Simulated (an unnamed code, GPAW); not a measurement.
## Polarisability and absorbance of two-dimensional AsN (model structure)

A sheet has no bulk dielectric constant, so the results for AsN (model structure) are given per area. The cell was made here by substitution or stacking, whether or not such a phase is known. The cell is first relaxed with the unnamed code.

Program: GPAW 26.7.0. Level of theory: DFT, RPBE, plane-wave PAW (GPAW data sets), scalar-relativistic, RPA, optical limit. Results are calculated unless marked as measured.

### 1. Starting point

The cell holds 2 atoms: 1 As and 1 N. Cell: a = 3.157 Å, b = 3.157 Å, c = 25.879 Å, α = 90.0°, β = 90.0°, γ = 60.0°. All P replaced by N in a single layer of AsP. Vacuum lies along c. The height across the vacuum is the one that the program set for its solve, not the one typed.

### 2. Relaxation

The structure was built or cut out here, so it is relaxed before any spectrum is computed.

This step: DFT, RPBE, plane-wave PAW, default files, scalar-relativistic, relaxation (unnamed code).

Input file input.yaml:

```yaml
crystal:
  lattice:
    - [3.1569344921, -2.9e-09, 0.0]
    - [1.5784672485, 2.7339854668, 0.0]
    - [0.0, 0.0, 17.21363121]
  atoms:
    - { symbol: As, position: [0.6666666667, 0.6666666667, 0.53019821] }
    - { symbol: "N", position: [0.0, 0.0, 0.46980179] }
  periodic: [true, true, false]
kpoints:
  mp_grid: { grid: [8, 8, 1] }
scf:
  occupations: { method: fermi_dirac, width: 0.05 }
hamiltonian:
  xc: rpbe
output:
  forces: true
  stress: true
  write_density: true
  write_potential: true
  elf: true
  volumetric_format: npy
relax:
  f_tol: 0.02
  max_steps: 50
  cell: {}
```

Launch:

```sh
$ dft run input.yaml --threads 1 --pin off --max-ram 4096MiB --backend cpu --events-out ev --progress --plain --runs-dir out
```

Numbers of over 12 decimals in the logs are rounded to 6 here.

The log of the run:

```text
Warning: crystal.periodic: the lattice vector that does not repeat stood 0.000° off the slab's normal, 17.214 Å along it as the deck builds it. The run solves the slab on a vector along the normal, 25.879 Å long, with every atom where it was (on the deck's vector they left 16.17 Å outside them, and the widest stretch free of ions among them is 1.04 Å). A fractional position that the run reports is one of the run's ce [...]
crystal.periodic: the lattice vector that does not repeat stood 0.000° off the slab's normal, 17.214 Å along it as the deck builds it. The run solves the slab on a vector along the normal, 25.879 Å long, with every atom where it was (on the deck's vector they left 16.17 Å outside them, and the widest stretch free of ions among them is 1.04 Å). A fractional position that the run reports is one of the run's cell, which [...]
Engine: dft, aarch64-unknown-linux-gnu
Pseudopotentials: kind: paw
Pseudopotential: As, paw, valence charge 15, recommended cutoff 420 eV (normal), As.paw
Pseudopotential: N, paw, valence charge 5, recommended cutoff 420 eV (normal), N.paw
Functional definition: RPBE
  parameter kappa = 0.804
  parameter beta = 0.066725
  exchange = rpbe_x(kappa = kappa, mu = beta*pi^2/3)
  correlation = pbe_c(beta = beta)
Crystal: 2 atoms, lattice volume = 223.364 Å³
Basis set: ecut = 420 eV, 4311 PW (Γ), exchange–correlation on 48×48×360 points (8 copies of the dense FFT grid, shifted against one another)
Bands: 14, of which v1, the nominal top of the filled ones, is band 10 counted from 1 (9 counted from 0)
Symmetry: 6 space group operations
Space group: P3m1 (ITA 156), of the structure as read, at distance tolerance 6.1e-5 Å
k-points: 10 of 64 (time reversal used)
Non-local potential: As, projectors of the file, l = 0: 2, l = 1: 2, l = 2: 3, l = 3: 1
Non-local potential: N, projectors of the file, l = 0: 2, l = 1: 2, l = 2: 1
PAW form: soft (Blöchl's): semilocal exchange-correlation on the pseudo side does not see the compensation charge
PAW frozen core: As, regenerated for the run's functional, and the local potential with it (the file was generated under x = pbe(κ = 0.804, μ = 0.219515), c = pbe(β = 0.066725))
PAW frozen core: N, regenerated for the run's functional, and the local potential with it (the file was generated under x = pbe(κ = 0.804, μ = 0.219515), c = pbe(β = 0.066725))
PAW one-centre angular grid: As, 590 points (default); XC on 64 Gauss nodes
PAW one-centre angular grid: N, 110 points (default); XC on 64 Gauss nodes
Initial density: superposition of atomic densities (neutral atoms: chi_scale 0, normalization atom), corrected by the library's trained network
Initial wavefunctions: pseudopotential atomic-orbital guess
Functional: x = rpbe, c = pbe(β = 0.066725)
SCF iter   1: F=—  HF=-5246.072073 eV  |F-HF|=—  |Δ(HF+E_count)|=         —  Δρ=2.43e-3  dr2=1.15e-2  ethr=1.77e-3  ⟨swp⟩=9.3  Hψ=1065  notcnv=0
preconditioner: auto → none  [insulator: Δε(μ)=1.709 eV  Ē_g=10.990 eV  σ=0.050 eV  W_gap=1.00  n_scr=14 (ndim 8)  ℏωp=7.9 eV  f_vac=0.812  D(μ)=0.00/eV (n_scr^D=0)  ε∞_Penn≈1.5]
SCF iter   2: F=—  HF=-5246.072826 eV  |F-HF|=—  |Δ(HF+E_count)|=   7.54e-4  Δρ=1.73e-3  dr2=1.68e-2  ethr=5.73e-5  ⟨swp⟩=3.8  Hψ=430  notcnv=0
SCF iter   3: F=—  HF=-5246.074727 eV  |F-HF|=—  |Δ(HF+E_count)|=   1.90e-3  Δρ=2.13e-3  dr2=3.11e-2  ethr=5.73e-5  ⟨swp⟩=2.3  Hψ=213  notcnv=0
SCF iter   4: F=—  HF=-5246.071103 eV  |F-HF|=—  |Δ(HF+E_count)|=   3.62e-3  Δρ=4.02e-4  dr2=2.68e-4  ethr=5.73e-5  ⟨swp⟩=2.4  Hψ=198  notcnv=0
SCF iter   5: F=—  HF=-5246.071264 eV  |F-HF|=—  |Δ(HF+E_count)|=   1.61e-4  Δρ=9.04e-5  dr2=1.81e-5  ethr=1.34e-6  ⟨swp⟩=3.3  Hψ=284  notcnv=0
SCF iter   6: F=—  HF=-5246.071237 eV  |F-HF|=—  |Δ(HF+E_count)|=   2.76e-5  Δρ=4.56e-5  dr2=4.00e-6  ethr=9.06e-8  ⟨swp⟩=2.6  Hψ=207  notcnv=0
SCF iter   7: F=—  HF=-5246.071240 eV  |F-HF|=—  |Δ(HF+E_count)|=   3.28e-6  Δρ=2.21e-5  dr2=1.63e-6  ethr=2.00e-8  ⟨swp⟩=3.1  Hψ=281  notcnv=0
SCF iter   8: F=—  HF=-5246.071240 eV  |F-HF|=—  |Δ(HF+E_count)|=   4.56e-7  Δρ=7.27e-6  dr2=1.46e-7  ethr=8.15e-9  ⟨swp⟩=2.4  Hψ=242  notcnv=0
SCF iter   9: F=-5246.071239 eV  HF=-5246.071239 eV  |F-HF|=1.17e-8  |Δ(HF+E_count)|=   3.72e-8  Δρ=2.14e-6  dr2=1.47e-8  ethr=5.00e-10  ⟨swp⟩=12.0  Hψ=946  notcnv=0
SCF 1 converged in 9 iterations: F = -5246.071239 eV  dr2 = 1.47e-8
  greatest PAW one-centre occupation: 0.999 electrons in one spin orbital (limit 2), on the As atom at site 0 (counted from 0), in its partial waves of l = 2
relax step   1: F+E_penalty+E_count = -5246.07123945 eV  Δ(F+E_penalty+E_count) = +0.000e0 eV  max|allowed force component| = 1.559e0 eV/Å  Δτ_max = 0.0000 Å  P = -5.911 N/m  Ω = 223.364 Å³  fix = [c, alpha, beta]  reactions: c -0.000 N/m  (9 SCF iters, dr2 threshold 1.00e-7 eV, accepted)
Crystal: 2 atoms, lattice volume = 212.675 Å³
Basis set: ecut = 420 eV, 4143 PW (Γ), exchange–correlation on 48×48×360 points (8 copies of the dense FFT grid, shifted against one another)
Initial density: handed on by an earlier stage of this run
Initial wavefunctions: those handed on with the density
iter 1 solved again at ethr=4.96e-4 eV; its pass at ethr=3.10e-3 eV (dr2=9.93e-2 eV) is discarded
SCF iter   1: F=—  HF=-5246.291150 eV  |F-HF|=—  |Δ(HF+E_count)|=         —  Δρ=6.73e-3  dr2=9.96e-2  ethr=4.96e-4  ⟨swp⟩=2.0  Hψ=1103  notcnv=0
preconditioner: auto → none  [insulator: Δε(μ)=1.953 eV  Ē_g=11.698 eV  σ=0.050 eV  W_gap=1.00  n_scr=14 (ndim 8)  ℏωp=8.1 eV  f_vac=0.811  D(μ)=0.00/eV (n_scr^D=0)  ε∞_Penn≈1.5]
SCF iter   2: F=—  HF=-5246.308958 eV  |F-HF|=—  |Δ(HF+E_count)|=   1.78e-2  Δρ=7.51e-3  dr2=3.13e-1  ethr=4.96e-4  ⟨swp⟩=3.4  Hψ=301  notcnv=0  recentre
SCF iter   3: F=—  HF=-5246.273264 eV  |F-HF|=—  |Δ(HF+E_count)|=   3.57e-2  Δρ=3.23e-3  dr2=3.06e-2  ethr=4.96e-4  ⟨swp⟩=3.3  Hψ=279  notcnv=0
SCF iter   4: F=—  HF=-5246.268806 eV  |F-HF|=—  |Δ(HF+E_count)|=   4.46e-3  Δρ=6.84e-4  dr2=5.28e-4  ethr=1.53e-4  ⟨swp⟩=2.6  Hψ=261  notcnv=0
SCF iter   5: F=—  HF=-5246.269203 eV  |F-HF|=—  |Δ(HF+E_count)|=   3.96e-4  Δρ=3.46e-4  dr2=2.35e-4  ethr=2.64e-6  ⟨swp⟩=3.3  Hψ=270  notcnv=0
SCF iter   6: F=—  HF=-5246.269162 eV  |F-HF|=—  |Δ(HF+E_count)|=   4.11e-5  Δρ=4.07e-5  dr2=3.08e-6  ethr=1.18e-6  ⟨swp⟩=3.1  Hψ=237  notcnv=0
SCF iter   7: F=—  HF=-5246.269137 eV  |F-HF|=—  |Δ(HF+E_count)|=   2.42e-5  Δρ=1.73e-5  dr2=4.33e-7  ethr=1.54e-8  ⟨swp⟩=3.2  Hψ=301  notcnv=0
SCF iter   8: F=-5246.269137 eV  HF=-5246.269137 eV  |F-HF|=2.63e-8  |Δ(HF+E_count)|=   7.80e-8  Δρ=6.24e-6  dr2=5.74e-8  ethr=1.00e-9  ⟨swp⟩=13.1  Hψ=1055  notcnv=0
[...]
preconditioner: auto → none  [insulator: Δε(μ)=2.160 eV  Ē_g=12.579 eV  σ=0.050 eV  W_gap=1.00  n_scr=14 (ndim 8)  ℏωp=8.4 eV  f_vac=0.810  D(μ)=0.00/eV (n_scr^D=0)  ε∞_Penn≈1.4]
SCF iter   2: F=—  HF=-5246.369448 eV  |F-HF|=—  |Δ(HF+E_count)|=   2.94e-2  Δρ=7.93e-3  dr2=3.51e-1  ethr=5.22e-4  ⟨swp⟩=3.8  Hψ=298  notcnv=0  recentre
SCF iter   3: F=—  HF=-5246.323090 eV  |F-HF|=—  |Δ(HF+E_count)|=   4.64e-2  Δρ=2.62e-3  dr2=1.92e-2  ethr=5.22e-4  ⟨swp⟩=3.7  Hψ=332  notcnv=0
SCF iter   4: F=—  HF=-5246.320809 eV  |F-HF|=—  |Δ(HF+E_count)|=   2.28e-3  Δρ=5.96e-4  dr2=3.84e-4  ethr=9.58e-5  ⟨swp⟩=2.6  Hψ=229  notcnv=0
SCF iter   5: F=—  HF=-5246.321122 eV  |F-HF|=—  |Δ(HF+E_count)|=   3.13e-4  Δρ=1.12e-4  dr2=2.63e-5  ethr=1.92e-6  ⟨swp⟩=3.6  Hψ=291  notcnv=0
SCF iter   6: F=—  HF=-5246.321094 eV  |F-HF|=—  |Δ(HF+E_count)|=   2.80e-5  Δρ=4.34e-5  dr2=1.79e-6  ethr=1.32e-7  ⟨swp⟩=3.0  Hψ=270  notcnv=0
SCF iter   7: F=—  HF=-5246.321095 eV  |F-HF|=—  |Δ(HF+E_count)|=   4.28e-7  Δρ=1.65e-5  dr2=3.23e-7  ethr=1.00e-9  ⟨swp⟩=15.5  Hψ=1346  notcnv=0
SCF iter   8: F=-5246.321095 eV  HF=-5246.321095 eV  |F-HF|=6.19e-9  |Δ(HF+E_count)|=   8.34e-8  Δρ=2.68e-6  dr2=8.39e-9  ethr=1.00e-9  ⟨swp⟩=13.0  Hψ=1076  notcnv=0
SCF 3 converged in 8 iterations: F = -5246.321095 eV  dr2 = 8.39e-9
relax step   3: F+E_penalty+E_count = -5246.32109492 eV  Δ(F+E_penalty+E_count) = -5.196e-2 eV  max|allowed force component| = 1.532e-1 eV/Å  Δτ_max = 0.0079 Å  P = +1.963 N/m  Ω = 194.861 Å³  energy of the carried Pulay correction = +6.802e-3 eV  fix = [c, alpha, beta]  reactions: c +0.000 N/m  (8 SCF iters, dr2 threshold 2.00e-7 eV, accepted)
[...]
relax step   4: F+E_penalty+E_count = -5246.33193926 eV  Δ(F+E_penalty+E_count) = -1.084e-2 eV  max|allowed force component| = 1.035e-2 eV/Å  Δτ_max = 0.0015 Å  P = -0.265 N/m  Ω = 201.316 Å³  energy of the carried Pulay correction = +5.181e-3 eV  fix = [c, alpha, beta]  reactions: c -0.000 N/m  (6 SCF iters, dr2 threshold 2.00e-7 eV, accepted)
[...]
relax step   5: F+E_penalty+E_count = -5246.33240708 eV  Δ(F+E_penalty+E_count) = -4.678e-4 eV  max|allowed force component| = 6.543e-4 eV/Å  Δτ_max = 0.0005 Å  P = -0.017 N/m  Ω = 200.511 Å³  energy of the carried Pulay correction = +5.380e-3 eV  fix = [c, alpha, beta]  reactions: c -0.000 N/m  (5 SCF iters, dr2 threshold 1.44e-7 eV, accepted)
[...]
relax step   6: F+E_penalty+E_count = -5246.32945401 eV  Δ(F+E_penalty+E_count) = +2.953e-3 eV  max|allowed force component| = 3.679e-4 eV/Å  Δτ_max = 0.0000 Å  P = -0.096 N/m  Ω = 200.511 Å³  fix = [c, alpha, beta]  reactions: c -0.000 N/m  stress off target by 9.60e-2 N/m on what of the cell is left free  SCF on the basis re-selected at this cell (its energy is not comparable with the rows above)  (8 SCF iters)
[...]
relax step   7: F+E_penalty+E_count = -5246.32956584 eV  Δ(F+E_penalty+E_count) = -1.118e-4 eV  max|allowed force component| = 1.428e-3 eV/Å  Δτ_max = 0.0003 Å  P = -0.004 N/m  Ω = 200.207 Å³  energy of the carried Pulay correction = +7.564e-5 eV  fix = [c, alpha, beta]  reactions: c -0.000 N/m  (5 SCF iters, dr2 threshold 1.89e-8 eV, accepted)
iter 1 solved again at ethr=7.36e-7 eV; its pass at ethr=3.10e-3 eV (dr2=1.47e-4 eV) is discarded
SCF iter   1: F=—  HF=-5246.329487 eV  |F-HF|=—  |Δ(HF+E_count)|=         —  Δρ=2.91e-6  dr2=6.10e-9  ethr=7.36e-7  ⟨swp⟩=5.7  Hψ=1698  notcnv=0
eigensolver tolerance schedule: the retry pair's looser diagonalisation over-reported the residual by 24132.59 of it (diagonalisation noise at an unbounded share of the residual, at the tolerance the schedule requests for it); recorded, not acted on — ethr = c·dr2/N_el stays at c = 1.0e-1
preconditioner: auto → none  [insulator: Δε(μ)=2.016 eV  Ē_g=12.282 eV  σ=0.050 eV  W_gap=1.00  n_scr=14 (ndim 8)  ℏωp=8.3 eV  f_vac=0.812  D(μ)=0.00/eV (n_scr^D=0)  ε∞_Penn≈1.5]
SCF iter   2: F=—  HF=-5246.329498 eV  |F-HF|=—  |Δ(HF+E_count)|=   1.07e-5  Δρ=2.04e-6  dr2=9.32e-9  ethr=3.05e-11  ⟨swp⟩=4.9  Hψ=421  notcnv=0
SCF iter   3: F=—  HF=-5246.329498 eV  |F-HF|=—  |Δ(HF+E_count)|=  4.37e-11  Δρ=9.49e-7  dr2=4.25e-9  ethr=3.05e-11  ⟨swp⟩=2.6  Hψ=187  notcnv=0
SCF iter   4: F=—  HF=-5246.329498 eV  |F-HF|=—  |Δ(HF+E_count)|=  1.44e-10  Δρ=6.16e-7  dr2=2.77e-10  ethr=2.13e-11  ⟨swp⟩=2.5  Hψ=166  notcnv=0
SCF iter   5: F=—  HF=-5246.329498 eV  |F-HF|=—  |Δ(HF+E_count)|=  6.17e-10  Δρ=2.06e-7  dr2=2.00e-11  ethr=1.39e-12  ⟨swp⟩=2.9  Hψ=272  notcnv=0
SCF iter   6: F=-5246.329498 eV  HF=-5246.329498 eV  |F-HF|=6.37e-12  |Δ(HF+E_count)|=  5.82e-11  Δρ=9.45e-8  dr2=1.05e-11  ethr=1.00e-12  ⟨swp⟩=13.2  Hψ=1000  notcnv=0
SCF 8 converged in 6 iterations: F = -5246.329498 eV  dr2 = 1.05e-11
relax step   8: F+E_penalty+E_count = -5246.32949786 eV  Δ(F+E_penalty+E_count) = +6.797e-5 eV  max|allowed force component| = 1.448e-3 eV/Å  Δτ_max = 0.0000 Å  P = -0.005 N/m  Ω = 200.207 Å³  fix = [c, alpha, beta]  reactions: c -0.000 N/m  stress off target by 5.49e-3 N/m on what of the cell is left free  SCF on the basis re-selected at this cell (its energy is not comparable with the rows above)  (6 SCF iters)
basis re-selected at this cell: Δ(F+E_penalty+E_count) = +6.797e-5 eV, ΔP = -0.001 N/m vs the last step (what re-selecting the basis moved, of the pressure what is left beyond the Pulay correction that the steps carried, after the strain that the cell walked since its last selection, with what the two solves' SCF thresholds leave and, on support functions, any second-order correction that the steps lacked; it is no m [...]
SCF converged after 6 iterations
Free energy (F): -5246.329498 eV
Harris-Foulkes:  -5246.329498 eV  (|F-HF|=6.37e-12)
Internal energy: -5246.329498 eV  (E = F + TS)
E sigma→0 (E₀):  -5246.329498 eV
Fermi energy:    -5.486844 eV
--- Per-component energies (eV) ---
  E_band       = -551.304011
  E_kinetic    = 229.125382
  E_local      = -28601.577808  (includes V_loc(G=0)·N_el)
  E_nonlocal   = -625.341535
  E_hartree    = 14192.686543
  E_xc         = -138.440430
  E_vxc        = -153.969793  (∫ρ·V_xc dr)
  E_paw        = -1969.079921  (= ΣΔE_a)
  E_vpaw       = 215.086488  (= ΣTr[D̂ρ^β])
  E_aug_tail   = 0.000093  (compensation charges beyond the density's cutoff)
  E_ewald      = 11666.550625
  E_core_change = -0.252446  (= ΣΔE_core)
  E_smearing   = -0.000000  (= −TS)
  E_closure    = -0.000000  (closes the sum)
  Σ components = -5246.329498   (vs F -5246.329498, Δ=0.00e0)
--- Forces (eV/Å), atoms counted from 1 ---
  atom   1  As     0.00000000    -0.00000000    -0.00144937
  atom   2  N      0.00000000    -0.00000000     0.00144674
  max |Σ_I F_I| component: 2.63e-6 eV/Å
--- 2D stress c σ (N/m, compression-positive) ---
       -0.005487      -0.000000       0.000000
       -0.000000      -0.005487       0.000000
        0.000000       0.000000      -0.000000
  P = ½ c Tr σ = -0.0055 N/m
--- Band table (eV; the first three rows and the last of 10) ---
  k-point 0: bands = [... 6 lower, -14.1452, -8.0111, -8.0111, -6.8496, -4.0173, -1.2990 (-1.3055°), -0.2615, -0.2053]
  k-point 1: bands = [... 6 lower, -14.0461, -9.3914, -8.3446, -6.6728, -3.0985, -1.2103 (-1.2108°), -0.8271, 0.0646]
  k-point 2: bands = [... 6 lower, -14.2944, -10.9940, -9.0296, -6.5347, -3.4738, -1.2042 (-1.2042°), 0.2246, 0.4298]
  k-point 9: bands = [... 6 lower, -16.6587, -12.5490, -9.0785, -7.7303, -3.6423, -1.1698, 0.7469, 4.0006]
  ° read free of the cell's end (the report's vacuum.weakly_bound_levels)
--- Relaxed structure (6 steps of the walk, 6 accepted, 2 SCFs on fresh bases) ---
  F+E_penalty+E_count = -5246.32949786 eV   max|allowed force component| = 1.448e-3 eV/Å   (the final SCF, on the basis selected at the relaxed cell)
  cell:  # Å, volume = 200.2070 Å³
    - [2.988809, -2.711956031683429e-9, 0]
    - [1.494405, 2.588385, 0]
    - [0, 0, 25.879283]
  atoms:
    - { symbol: As, position: [0.666667, 0.666667, 0.351054] }
    - { symbol: N, position: [1.7243445236561624e-17, 2.8170458543833037e-19, 0.314097] }
```

Elapsed: 27 s, on 1 thread of Arm Neoverse V1, shared host; peak memory 0.39 GiB.

With the open boundary the program solves in a cell lengthened to 25.9 Å along the normal; volumes below are of that cell.

Relaxation path:

```tsv
step	energy less that of the first step (eV)	largest force component (eV/Å)	volume (Å³)
1	0.0000	1.5592	223.36
2	-0.1979	0.5666	212.67
3	-0.2499	0.1532	194.86
4	-0.2607	0.0104	201.32
5	-0.2612	0.0007	200.51
6*	-0.2582	0.0004	200.51
7	-0.2583	0.0014	200.21
8*	-0.2583	0.0014	200.21
```

Relaxation steps marked * repeat the geometry before them on a plane-wave basis chosen anew for their cell, so energy and pressure can jump there.

Forces are held to the 6 operations that the run works with; a distortion that breaks them can't arise in this run.

```tsv
cell as run	before	after	change
a (Å)	3.157	2.989	-5.3 %
b (Å)	3.157	2.989	-5.3 %
```

The atoms that moved most (Å, along periodic axes as changes of fractional coordinates times the final cell, across vacuum about the mean position):

```tsv
atom	dx	dy	dz	length
As1	0.000	0.000	-0.042	0.042
N2	0.000	0.000	0.042	0.042
```

The relaxed structure:

```cif
data_structure
_symmetry_space_group_name_H-M 'P 1'
_symmetry_Int_Tables_number 1
_cell_length_a 2.9888
_cell_length_b 2.9888
_cell_length_c 25.8793
_cell_angle_alpha 90.000
_cell_angle_beta 90.000
_cell_angle_gamma 60.000
_cell_volume 200.21
loop_
_atom_site_label
_atom_site_type_symbol
_atom_site_fract_x
_atom_site_fract_y
_atom_site_fract_z
_atom_site_occupancy
As1 As 0.66667 0.66667 0.35105 1
N2 N 0.00000 0.00000 0.31410 1
```

The relaxation ends with a largest force component of 0.0014 eV/Å.

(Continued in part 2 of 2.)

[Machine, clock and banner lines and Python warnings are left out of the logs.]

[Logs are printed without paths, hosts, clocks, repeated set-up lines and the standing remarks that a program may print on its own settings, such as how far it seeks lower states.]

[Hosts, paths, dates, database ids (printed as entryN), source tags and the programs' standing remarks are cut or masked in the printed files.]
